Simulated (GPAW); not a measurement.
Consider NaTiS2 (R3m).

```cif
data_structure
_symmetry_space_group_name_H-M 'P 1'
_symmetry_Int_Tables_number 1
_cell_length_a 7.0867
_cell_length_b 7.0867
_cell_length_c 7.0867
_cell_angle_alpha 28.701
_cell_angle_beta 28.701
_cell_angle_gamma 28.701
_cell_volume 72.57
loop_
_atom_site_label
_atom_site_type_symbol
_atom_site_fract_x
_atom_site_fract_y
_atom_site_fract_z
_atom_site_occupancy
Ti1 Ti 0.00225 0.00225 0.00225 1
S2 S 0.59855 0.59855 0.59855 1
S3 S 0.40563 0.40563 0.40563 1
Na4 Na 0.83358 0.83358 0.83358 1
```

Absorber: atom 1, with 6 S at 2.48 Å (octahedral, site symmetry 3m). Method: GPAW, LDA, excited-electron core hole (neutral cell), 12-atom cell with 6.1 Å between holes, 4×4×3 k points, dipole transitions, Gaussian full width 0.94 eV up to 4 eV, rising linearly to 3.5 eV at 25 eV.

What does the Ti K edge look like?

Main maxima up to 30 eV above the zero (height): 8.2 eV (1.95), 18.6 eV (1.42) and 27.7 eV (1.33). A K edge sees empty p states. The first eV above the zero hold little dipole weight, as the lowest empty bands are of d character; the main edge, of 4p character, rises through 0.6 near 5 eV above the zero. The total-energy difference is 4970.52 eV. One term is added: -22.68 eV, since the hole is spin-paired here and a spin-polarised one costs that much less in the free atom (computed apart). The photon energy is then 4947.84 eV. The tabulated edge of the element is 4966 eV. The functional leaves an error in such absolute values: in the free atom LDA prices this hole 13.2 eV below PBE (computed apart), and PBE is itself good to a few eV.

The Ti K spectrum (energy from the lowest empty level; intensity scaled to a mean of 1 over the first 20 eV; polarised curves are means over the symmetry-equivalent atoms):

| E (eV) | isotropic | ε ⊥ c | ε ∥ c |
| --- | --- | --- | --- |
| -2.0 | 0.00 | 0.00 | 0.00 |
| -1.0 | 0.00 | 0.00 | 0.00 |
| 0.0 | 0.05 | 0.06 | 0.01 |
| 1.0 | 0.09 | 0.13 | 0.02 |
| 2.0 | 0.11 | 0.10 | 0.12 |
| 3.0 | 0.09 | 0.12 | 0.04 |
| 4.0 | 0.42 | 0.54 | 0.19 |
| 5.0 | 0.51 | 0.47 | 0.60 |
| 6.0 | 1.15 | 0.96 | 1.51 |
| 7.0 | 1.45 | 1.52 | 1.30 |
| 8.0 | 1.94 | 2.21 | 1.41 |
| 9.0 | 1.79 | 1.92 | 1.52 |
| 10.0 | 1.25 | 1.10 | 1.53 |
| 11.0 | 0.91 | 0.74 | 1.24 |
| 12.0 | 0.94 | 0.83 | 1.17 |
| 13.0 | 1.04 | 1.05 | 1.00 |
| 14.0 | 1.06 | 1.11 | 0.97 |
| 15.0 | 1.16 | 1.19 | 1.09 |
| 16.0 | 1.25 | 1.26 | 1.24 |
| 17.0 | 1.31 | 1.29 | 1.35 |
| 18.0 | 1.40 | 1.38 | 1.42 |
| 19.0 | 1.41 | 1.40 | 1.43 |
| 20.0 | 1.32 | 1.30 | 1.37 |
| 21.0 | 1.21 | 1.20 | 1.24 |
| 22.0 | 1.13 | 1.13 | 1.12 |
| 23.0 | 1.08 | 1.10 | 1.04 |
| 24.0 | 1.05 | 1.07 | 0.99 |
| 25.0 | 1.07 | 1.09 | 1.03 |
| 26.0 | 1.18 | 1.20 | 1.14 |
| 27.0 | 1.30 | 1.34 | 1.23 |
| 28.0 | 1.32 | 1.37 | 1.22 |
| 29.0 | 1.24 | 1.29 | 1.15 |
| 30.0 | 1.13 | 1.14 | 1.10 |
| 31.0 | 1.02 | 0.99 | 1.09 |
| 32.0 | 0.93 | 0.86 | 1.07 |

The primitive cell holds an odd number of electrons, so a spin-paired run has to come out metallic; that is right for a metal, but some such compounds are magnetic or distorted insulators. Quadrupole 1s→3d transitions, which feed the pre-edge, are not in the dipole spectrum. The holes are only 6.1 Å apart, so the shape is probably not converged with cell size; no larger cell was run here. The mesh is coarse (0.31 Å⁻¹ between points), so small maxima may be mesh ripples. Lifetime broadening is put in by hand, and intensities beyond about 20 eV depend on it and on the partial waves. The structure is a computed Materials Project entry and may be a hypothetical form.

What the underlying runs cost (GPAW, LDA, NaTiS2, cutoff 500 eV), all on 4 MPI ranks of Intel Xeon Platinum 8488C (Sapphire Rapids), shared host:

| run | atoms | k-mesh | spectrum's k-mesh | empty bands | core hole | wall time |
| --- | --- | --- | --- | --- | --- | --- |
| SCF | 4 | 8×8×8 | – | – | – | 64 s |
| core-level spectrum | 12 | 4×4×3 | 4×4×3 | 147 | XCH | 2.3 min |

[Banner, clock and machine lines of the logs are left out without a mark of their own.]

[Logs are printed without paths, hosts, clocks, repeated set-up lines and the standing remarks that a program may print on its own settings, such as how far it seeks lower states.]

[Hosts, paths, dates, database ids (printed as entryN), source tags and the programs' standing remarks are cut or masked in the printed files.]

[Lists of maxima count a maximum above −3 eV only where it reaches 4 % of the highest in the window and stands out from its surroundings by 2 % of it (1.5 % where it reaches 55 %); shoulders and weaker maxima are passed over, and of the rest the first, up to two pre-edge ones and the few strongest are named.]
